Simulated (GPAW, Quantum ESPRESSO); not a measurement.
# Near-edge structure at the Zn K edge of ZnO (zincite, P6_3mc), part 2 of 3

Do two independent programs agree on the Zn K edge of ZnO (zincite, P6_3mc)? The same cell and functional are run with XSpectra and with GPAW.

Quantum ESPRESSO 7.5 and GPAW 26.7.0; core-hole supercells, plane-wave PAW LDA.

So far. Step 10 (Excitation energy, Zn atom 1 (Quantum ESPRESSO)): The total-energy difference is 9676.95 eV. With the free-atom term of -30.82 eV for this edge, the photon energy is 9646.13 eV. Step 11 (The field without a hole (GPAW)): The mesh shows a gap of 0.71 eV, so the hole is first treated in a charged cell, without the excited electron.

## 12. Spectrum without a core hole, Zn atom 1 (GPAW)

This cheap baseline ignores the attraction of the hole: it shows the absorber's empty states as they are in the ground state. The data set with a hole of occupation 0 only carries the core orbital.

xas.py

```python
import numpy as np
from ase import Atoms
from ase.parallel import parprint, paropen
from gpaw import GPAW, PW, FermiDirac, Mixer, MixerDif, setup_paths
from gpaw.test import gen
setup_paths.insert(0, '.')
gen('Zn', name='nch1s', xcname='LDA', corehole=(1, 0, 0), write_xml=True)
from gpaw.mpi import world
world.barrier()

atoms = Atoms('Zn2O2',
    cell=[[3.249308, 0, 0],
     [-1.624654, 2.81398327, 0],
     [0, 0, 5.205709]],
    scaled_positions=[[0.66666667, 0.33333333, 0],
     [0.33333333, 0.66666667, 0.5],
     [0.33333333, 0.66666667, 0.87901],
     [0.66666667, 0.33333333, 0.37901]],
    pbc=True)
atoms.calc = calc = GPAW(legacy_gpaw=True, mode=PW(500, force_complex_dtype=True), xc='LDA', setups={0: 'nch1s'},
    kpts={'size': (9, 9, 5), 'gamma': True}, occupations=FermiDirac(0.02),
    charge=0, mixer=Mixer(0.1, 5, 50), maxiter=150,
    convergence={'density': 0.0001, 'eigenstates': 1e-6}, txt='scf.txt')
energy = atoms.get_potential_energy() + calc.get_reference_energy()
ef = calc.get_fermi_level()
out = dict(energy=energy, fermi=ef, forces=atoms.get_forces().tolist())
parprint(f'all-electron energy {energy:.4f} eV, Fermi level {ef:.4f} eV')
ev = np.array([[calc.get_eigenvalues(k, s) for k in range(len(calc.get_ibz_k_points()))] for s in range(calc.get_number_of_spins())])
out['homo'], out['lumo'], out['counts'] = ev[ev < ef].max(), ev[ev > ef].min(), sorted(set((ev < ef).sum((0, 2)).tolist()))
out['filled'] = (ev[:, 0] < ef).sum(1).tolist()

from ase.units import Ha
from gpaw.xas import dipole_matrix_elements
nb = int(calc.get_number_of_electrons() / 2) + 32
top = nb
nscf = calc.fixed_density(kpts={'size': (8, 8, 5), 'gamma': True},
    convergence={'eigenstates': 1.0}, txt='nscf.txt')
nscf.diagonalize_full_hamiltonian(nbands=nb)
cell = atoms.cell.array
ops = [cell.T @ U.T @ np.linalg.inv(cell.T) for U in nscf.wfs.kd.symmetry.op_scc]
filled = [18]  # bands filled in the ground state, by spin
E = np.arange(-25, 34, 0.1)
fwhm = np.interp(E, [4, 25], [1.67, 3.5])
Y, X, zero, highest = 0, 0, 1e9, 1e9
for spin in range(nscf.get_number_of_spins()):
    wfs = nscf.wfs
    mine = wfs.bd.get_slice()  # this rank's bands
    A = dipole_matrix_elements(wfs.setups[0])
    eps = np.zeros((wfs.kd.nibzkpts, nb))
    d = np.zeros((3, A.shape[1], wfs.kd.nibzkpts, nb), complex)
    for kpt in wfs.kpt_u:
        if kpt.s == spin and 0 in kpt.P_ani:
            eps[kpt.k, mine] = kpt.eps_n * Ha
            d[:, :, kpt.k, mine] = (kpt.weight * wfs.nspins / 2) ** 0.5 * np.inner(A, kpt.P_ani[0])
    world.sum(eps)
    world.sum(d)
    T = np.einsum('amkn,bmkn->abkn', d, d.conj()).real
    T = sum(np.einsum('ai,ijkn,bj->abkn', R, T, R) for R in ops) / len(ops)
    empty = np.ones_like(eps, bool) & (np.arange(nb) >= filled[spin])
    zero, highest = min(zero, eps[empty].min()), min(highest, eps[:, top - 1].min())
    lines = [(eps, T, empty)] if spin == 0 else lines + [(eps, T, empty)]
for eps, T, empty in lines:
    f = np.einsum('aakn->akn', T).reshape(3, -1)
    x = eps.ravel() - zero
    w = np.interp(x, E, fwhm) / 2.35482
    g = np.exp(-0.5 * ((E[:, None] - x) / w) ** 2) / (w * (2 * np.pi) ** 0.5)
    Y = Y + (f * empty.ravel()) @ g.T
    X = X + (f * ~empty.ravel()) @ g.T
out.update(E=E.round(2).tolist(), xas=Y.tolist(), xes=X.tolist(), zero=zero, valid=highest - zero, nk=len(eps), nb=nb)
for i in range(0, len(E), 10):
    parprint(f'{E[i]:7.2f}', *(f'{v:10.3e}' for v in Y[:, i]))
import json
with paropen('out.json', 'w') as f:
    json.dump(out, f)
```

Run with:

```console
$ OMP_NUM_THREADS=1 mpirun -n 4 gpaw python xas.py
```

The Zn K spectrum, Zn atom 1, no core hole (energy from the lowest empty level; intensity scaled to a mean of 1 over the first 20 eV; polarised curves are means over the symmetry-equivalent atoms):

| E (eV) | isotropic | ε ⊥ c | ε ∥ c |
| --- | --- | --- | --- |
| -2.0 | 0.00 | 0.00 | 0.00 |
| -1.5 | 0.00 | 0.00 | 0.00 |
| -1.0 | 0.00 | 0.00 | 0.00 |
| -0.5 | 0.00 | 0.00 | 0.00 |
| 0.0 | 0.00 | 0.00 | 0.00 |
| 0.5 | 0.00 | 0.00 | 0.00 |
| 1.0 | 0.01 | 0.01 | 0.01 |
| 1.5 | 0.02 | 0.02 | 0.02 |
| 2.0 | 0.03 | 0.03 | 0.03 |
| 2.5 | 0.06 | 0.06 | 0.06 |
| 3.0 | 0.10 | 0.10 | 0.09 |
| 3.5 | 0.16 | 0.16 | 0.15 |
| 4.0 | 0.24 | 0.24 | 0.23 |
| 4.5 | 0.33 | 0.33 | 0.31 |
| 5.0 | 0.40 | 0.41 | 0.36 |
| 5.5 | 0.44 | 0.47 | 0.39 |
| 6.0 | 0.48 | 0.52 | 0.40 |
| 6.5 | 0.53 | 0.56 | 0.48 |
| 7.0 | 0.61 | 0.60 | 0.63 |
| 7.5 | 0.69 | 0.62 | 0.84 |
| 8.0 | 0.76 | 0.62 | 1.04 |
| 8.5 | 0.83 | 0.64 | 1.22 |
| 9.0 | 0.95 | 0.71 | 1.43 |
| 9.5 | 1.14 | 0.88 | 1.67 |
| 10.0 | 1.38 | 1.14 | 1.85 |
| 10.5 | 1.63 | 1.51 | 1.86 |
| 11.0 | 1.89 | 1.97 | 1.73 |
| 11.5 | 2.16 | 2.47 | 1.54 |
| 12.0 | 2.40 | 2.91 | 1.39 |
| 12.5 | 2.52 | 3.11 | 1.36 |
| 13.0 | 2.50 | 3.01 | 1.47 |
| 13.5 | 2.33 | 2.64 | 1.70 |
| 14.0 | 2.10 | 2.17 | 1.95 |
| 14.5 | 1.85 | 1.73 | 2.08 |
| 15.0 | 1.61 | 1.39 | 2.03 |
| 15.5 | 1.38 | 1.16 | 1.81 |
| 16.0 | 1.18 | 1.01 | 1.52 |
| 16.5 | 1.03 | 0.91 | 1.27 |
| 17.0 | 0.93 | 0.84 | 1.10 |
| 17.5 | 0.87 | 0.80 | 1.02 |
| 18.0 | 0.86 | 0.78 | 1.01 |
| 18.5 | 0.89 | 0.80 | 1.05 |
| 19.0 | 0.95 | 0.86 | 1.14 |
| 19.5 | 1.05 | 0.93 | 1.27 |
| 20.0 | 1.16 | 1.03 | 1.42 |
| 20.5 | 1.27 | 1.13 | 1.54 |
| 21.0 | 1.36 | 1.23 | 1.62 |
| 21.5 | 1.41 | 1.30 | 1.63 |
| 22.0 | 1.43 | 1.36 | 1.58 |
| 22.5 | 1.42 | 1.38 | 1.49 |
| 23.0 | 1.39 | 1.40 | 1.37 |
| 23.5 | 1.36 | 1.42 | 1.24 |
| 24.0 | 1.34 | 1.44 | 1.14 |
| 24.5 | 1.34 | 1.47 | 1.07 |
| 25.0 | 1.34 | 1.50 | 1.02 |
| 25.5 | 1.34 | 1.51 | 1.01 |
| 26.0 | 1.33 | 1.48 | 1.01 |
| 26.5 | 1.30 | 1.43 | 1.04 |
| 27.0 | 1.27 | 1.36 | 1.09 |
| 27.5 | 1.23 | 1.28 | 1.15 |
| 28.0 | 1.21 | 1.20 | 1.21 |
| 28.5 | 1.19 | 1.15 | 1.27 |
| 29.0 | 1.17 | 1.11 | 1.29 |
| 29.5 | 1.16 | 1.10 | 1.29 |
| 30.0 | 1.15 | 1.10 | 1.25 |
| 30.5 | 1.13 | 1.10 | 1.18 |
| 31.0 | 1.10 | 1.10 | 1.10 |
| 31.5 | 1.06 | 1.08 | 1.02 |
| 32.0 | 1.01 | 1.04 | 0.95 |

Main maxima below 30 eV (height): 12.6 eV (2.53) and 22.0 eV (1.43). 

The same matrix elements for filled bands give the Zn K emission of Zn atom 1 (ground-state approximation; energy from the lowest empty level, largest value 1):

| E (eV) | emission |
| --- | --- |
| -24.00 | 0.00 |
| -23.25 | 0.00 |
| -22.50 | 0.00 |
| -21.75 | 0.00 |
| -21.00 | 0.00 |
| -20.25 | 0.00 |
| -19.50 | 0.01 |
| -18.75 | 0.09 |
| -18.00 | 0.21 |
| -17.25 | 0.17 |
| -16.50 | 0.05 |
| -15.75 | 0.00 |
| -15.00 | 0.00 |
| -14.25 | 0.00 |
| -13.50 | 0.00 |
| -12.75 | 0.00 |
| -12.00 | 0.00 |
| -11.25 | 0.00 |
| -10.50 | 0.00 |
| -9.75 | 0.00 |
| -9.00 | 0.00 |
| -8.25 | 0.02 |
| -7.50 | 0.12 |
| -6.75 | 0.35 |
| -6.00 | 0.45 |
| -5.25 | 0.30 |
| -4.50 | 0.28 |
| -3.75 | 0.50 |
| -3.00 | 0.82 |
| -2.25 | 1.00 |
| -1.50 | 0.76 |
| -0.75 | 0.31 |
| 0.00 | 0.06 |
| 0.75 | 0.00 |
| 1.50 | 0.00 |
| 2.25 | 0.00 |
| 3.00 | 0.00 |

Emission maxima: -17.8 eV (0.22), -6.2 eV (0.46) and -2.2 eV (1.00).

## 13. Reference energy of the supercell (GPAW)

Total energies of two programs can't be mixed, so the cell and mesh of GPAW's hole run get a reference energy of their own.

scf.py

```python
import numpy as np
from ase import Atoms
from ase.parallel import parprint, paropen
from gpaw import GPAW, PW, FermiDirac, Mixer, MixerDif, setup_paths
from gpaw.test import gen
setup_paths.insert(0, '.')
gen('Zn', name='nch1s', xcname='LDA', corehole=(1, 0, 0), write_xml=True)
from gpaw.mpi import world
world.barrier()

atoms = Atoms('Zn6O6',
    cell=[[0, -5.62796655, 0],
     [4.873962, -2.81398327, 0],
     [-1.624654, 2.81398327, 5.205709]],
    scaled_positions=[[0.66666667, 0.33333333, 0],
     [0, 0.66666667, 0],
     [0.33333333, 0, 0],
     [0.83333333, 0.16666667, 0.5],
     [0.16666667, 0.5, 0.5],
     [0.5, 0.83333333, 0.5],
     [0.95967, 0.29300333, 0.87901],
     [0.29300333, 0.62633667, 0.87901],
     [0.62633667, 0.95967, 0.87901],
     [0.79300333, 0.45967, 0.37901],
     [0.12633667, 0.79300333, 0.37901],
     [0.45967, 0.12633667, 0.37901]],
    pbc=True)
atoms.calc = calc = GPAW(legacy_gpaw=True, mode=PW(500, force_complex_dtype=True), xc='LDA', setups={0: 'nch1s'},
    kpts={'size': (4, 4, 4), 'gamma': True}, occupations=FermiDirac(0.02),
    charge=0, mixer=Mixer(0.1, 5, 50), maxiter=150,
    convergence={'density': 0.0001, 'eigenstates': 1e-6}, txt='scf.txt')
energy = atoms.get_potential_energy() + calc.get_reference_energy()
ef = calc.get_fermi_level()
out = dict(energy=energy, fermi=ef, forces=atoms.get_forces().tolist())
parprint(f'all-electron energy {energy:.4f} eV, Fermi level {ef:.4f} eV')
ev = np.array([[calc.get_eigenvalues(k, s) for k in range(len(calc.get_ibz_k_points()))] for s in range(calc.get_number_of_spins())])
out['homo'], out['lumo'], out['counts'] = ev[ev < ef].max(), ev[ev > ef].min(), sorted(set((ev < ef).sum((0, 2)).tolist()))
out['filled'] = (ev[:, 0] < ef).sum(1).tolist()
import json
with paropen('out.json', 'w') as f:
    json.dump(out, f)
```

Run with:

```console
$ OMP_NUM_THREADS=1 mpirun -n 4 gpaw python scf.py
```

Reference energy: -304957.790 eV with the cores included.

## 14. Spectrum with FCH, Zn atom 1 (GPAW)

The holes are 5.6 Å apart. The excited electron is left out and a uniform background balances the charge. After the field has converged, empty bands are computed with the density fixed and the dipole matrix elements are summed.

xas.py, as its differences from that of step 12:

```diff
@@ -6,3 +6,3 @@
 setup_paths.insert(0, '.')
-gen('Zn', name='nch1s', xcname='LDA', corehole=(1, 0, 0), write_xml=True)
+gen('Zn', name='fch1s', xcname='LDA', corehole=(1, 0, 1), write_xml=True)
 from gpaw.mpi import world
@@ -10,13 +10,21 @@
 
-atoms = Atoms('Zn2O2',
-    cell=[[3.249308, 0, 0],
-     [-1.624654, 2.81398327, 0],
-     [0, 0, 5.205709]],
+atoms = Atoms('Zn6O6',
+    cell=[[0, -5.62796655, 0],
+     [4.873962, -2.81398327, 0],
+     [-1.624654, 2.81398327, 5.205709]],
     scaled_positions=[[0.66666667, 0.33333333, 0],
-     [0.33333333, 0.66666667, 0.5],
-     [0.33333333, 0.66666667, 0.87901],
-     [0.66666667, 0.33333333, 0.37901]],
+     [0, 0.66666667, 0],
+     [0.33333333, 0, 0],
+     [0.83333333, 0.16666667, 0.5],
+     [0.16666667, 0.5, 0.5],
+     [0.5, 0.83333333, 0.5],
+     [0.95967, 0.29300333, 0.87901],
+     [0.29300333, 0.62633667, 0.87901],
+     [0.62633667, 0.95967, 0.87901],
+     [0.79300333, 0.45967, 0.37901],
+     [0.12633667, 0.79300333, 0.37901],
+     [0.45967, 0.12633667, 0.37901]],
     pbc=True)
-atoms.calc = calc = GPAW(legacy_gpaw=True, mode=PW(500, force_complex_dtype=True), xc='LDA', setups={0: 'nch1s'},
-    kpts={'size': (9, 9, 5), 'gamma': True}, occupations=FermiDirac(0.02),
+atoms.calc = calc = GPAW(legacy_gpaw=True, mode=PW(500, force_complex_dtype=True), xc='LDA', setups={0: 'fch1s'},
+    kpts={'size': (4, 4, 4), 'gamma': True}, occupations=FermiDirac(0.02),
     charge=0, mixer=Mixer(0.1, 5, 50), maxiter=150,
@@ -33,11 +41,10 @@
 from gpaw.xas import dipole_matrix_elements
-nb = int(calc.get_number_of_electrons() / 2) + 32
-top = nb
-nscf = calc.fixed_density(kpts={'size': (8, 8, 5), 'gamma': True},
-    convergence={'eigenstates': 1.0}, txt='nscf.txt')
-nscf.diagonalize_full_hamiltonian(nbands=nb)
+nb = int(calc.get_number_of_electrons() / 2) + 88
+top, nb = nb, nb + 8 + nb // 12
+nscf = calc.fixed_density(kpts={'size': (5, 5, 5), 'gamma': True}, nbands=nb,
+    convergence={'bands': top, 'eigenstates': 5e-3}, maxiter=60, txt='nscf.txt')
 cell = atoms.cell.array
 ops = [cell.T @ U.T @ np.linalg.inv(cell.T) for U in nscf.wfs.kd.symmetry.op_scc]
-filled = [18]  # bands filled in the ground state, by spin
-E = np.arange(-25, 34, 0.1)
+filled = [54]  # bands filled in the ground state, by spin
+E = np.arange(-6, 34, 0.1)
 fwhm = np.interp(E, [4, 25], [1.67, 3.5])
```

Run with:

```console
$ OMP_NUM_THREADS=1 mpirun -n 4 gpaw python xas.py
```

The Zn K spectrum, Zn atom 1, full core hole (charged cell) (energy from the lowest empty level; intensity scaled to a mean of 1 over the first 20 eV; polarised curves are means over the symmetry-equivalent atoms):

| E (eV) | isotropic | ε ⊥ c | ε ∥ c |
| --- | --- | --- | --- |
| -2.00 | 0.00 | 0.00 | 0.00 |
| -1.25 | 0.00 | 0.00 | 0.00 |
| -0.50 | 0.00 | 0.00 | 0.00 |
| 0.25 | 0.00 | 0.00 | 0.00 |
| 1.00 | 0.01 | 0.01 | 0.01 |
| 1.75 | 0.03 | 0.03 | 0.03 |
| 2.50 | 0.06 | 0.07 | 0.06 |
| 3.25 | 0.19 | 0.19 | 0.17 |
| 4.00 | 0.45 | 0.47 | 0.41 |
| 4.75 | 0.75 | 0.77 | 0.70 |
| 5.50 | 0.98 | 0.99 | 0.95 |
| 6.25 | 1.15 | 1.13 | 1.18 |
| 7.00 | 1.29 | 1.17 | 1.52 |
| 7.75 | 1.38 | 1.17 | 1.82 |
| 8.50 | 1.45 | 1.20 | 1.94 |
| 9.25 | 1.62 | 1.46 | 1.96 |
| 10.00 | 1.94 | 2.03 | 1.76 |
| 10.75 | 2.23 | 2.67 | 1.34 |
| 11.50 | 2.25 | 2.84 | 1.06 |
| 12.25 | 1.89 | 2.30 | 1.06 |
| 13.00 | 1.42 | 1.49 | 1.28 |
| 13.75 | 1.16 | 0.96 | 1.58 |
| 14.50 | 1.03 | 0.72 | 1.65 |
| 15.25 | 0.87 | 0.61 | 1.38 |
| 16.00 | 0.70 | 0.56 | 0.98 |
| 16.75 | 0.62 | 0.56 | 0.74 |
| 17.50 | 0.63 | 0.59 | 0.70 |
| 18.25 | 0.72 | 0.68 | 0.80 |
| 19.00 | 0.88 | 0.82 | 0.98 |
| 19.75 | 1.04 | 0.98 | 1.17 |
| 20.50 | 1.16 | 1.11 | 1.27 |
| 21.25 | 1.20 | 1.17 | 1.24 |
| 22.00 | 1.16 | 1.18 | 1.12 |
| 22.75 | 1.09 | 1.15 | 0.96 |
| 23.50 | 1.02 | 1.11 | 0.83 |
| 24.25 | 0.96 | 1.07 | 0.74 |
| 25.00 | 0.91 | 1.01 | 0.70 |
| 25.75 | 0.86 | 0.93 | 0.72 |
| 26.50 | 0.82 | 0.84 | 0.78 |
| 27.25 | 0.79 | 0.77 | 0.84 |
| 28.00 | 0.79 | 0.73 | 0.89 |
| 28.75 | 0.79 | 0.74 | 0.90 |
| 29.50 | 0.80 | 0.77 | 0.86 |
| 30.25 | 0.79 | 0.79 | 0.79 |
| 31.00 | 0.76 | 0.79 | 0.71 |
| 31.75 | 0.71 | 0.75 | 0.64 |

Main maxima below 30 eV (height): 11.2 eV (2.29) and 21.2 eV (1.20). 

The hole costs E(hole) − E(ground) = 9666.18 eV, and the lowest empty level of the hole cell on the spectrum's mesh lies at 4.08 eV, which puts the zero at 9670.26 eV. With the free-atom term of -30.82 eV for this edge, the photon energy is 9639.44 eV.

## 15. Excitation energy, Zn atom 1 (GPAW)

Changed against the first core-hole run: core hole to XCH, with the smearing that suits a partly filled band.

scf.py, as its differences from that of step 13:

```diff
@@ -6,3 +6,3 @@
 setup_paths.insert(0, '.')
-gen('Zn', name='nch1s', xcname='LDA', corehole=(1, 0, 0), write_xml=True)
+gen('Zn', name='fch1s', xcname='LDA', corehole=(1, 0, 1), write_xml=True)
 from gpaw.mpi import world
@@ -27,5 +27,5 @@
     pbc=True)
-atoms.calc = calc = GPAW(legacy_gpaw=True, mode=PW(500, force_complex_dtype=True), xc='LDA', setups={0: 'nch1s'},
-    kpts={'size': (4, 4, 4), 'gamma': True}, occupations=FermiDirac(0.02),
-    charge=0, mixer=Mixer(0.1, 5, 50), maxiter=150,
+atoms.calc = calc = GPAW(legacy_gpaw=True, mode=PW(500, force_complex_dtype=True), xc='LDA', setups={0: 'fch1s'},
+    kpts={'size': (4, 4, 4), 'gamma': True}, occupations=FermiDirac(0.04),
+    charge=-1, mixer=Mixer(0.1, 5, 50), maxiter=150,
     convergence={'density': 0.0001, 'eigenstates': 1e-6}, txt='scf.txt')
```

Run with:

```console
$ OMP_NUM_THREADS=1 mpirun -n 4 gpaw python scf.py
```

The total-energy difference is 9672.14 eV. With the free-atom term of -30.82 eV for this edge, the photon energy is 9641.32 eV.

(Part 2 of 3 ends here.)

[Logs are printed without paths, hosts, clocks, repeated set-up lines and the standing remarks that a program may print on its own settings, such as how far it seeks lower states.]

[Hosts, paths, dates, database ids (printed as entryN), source tags and the programs' standing remarks are cut or masked in the printed files.]

[Lists of maxima count a maximum above −3 eV only where it reaches 4 % of the highest in the window and stands out from its surroundings by 2 % of it (1.5 % where it reaches 55 %); shoulders and weaker maxima are passed over, and of the rest the first, up to two pre-edge ones and the few strongest are named.]
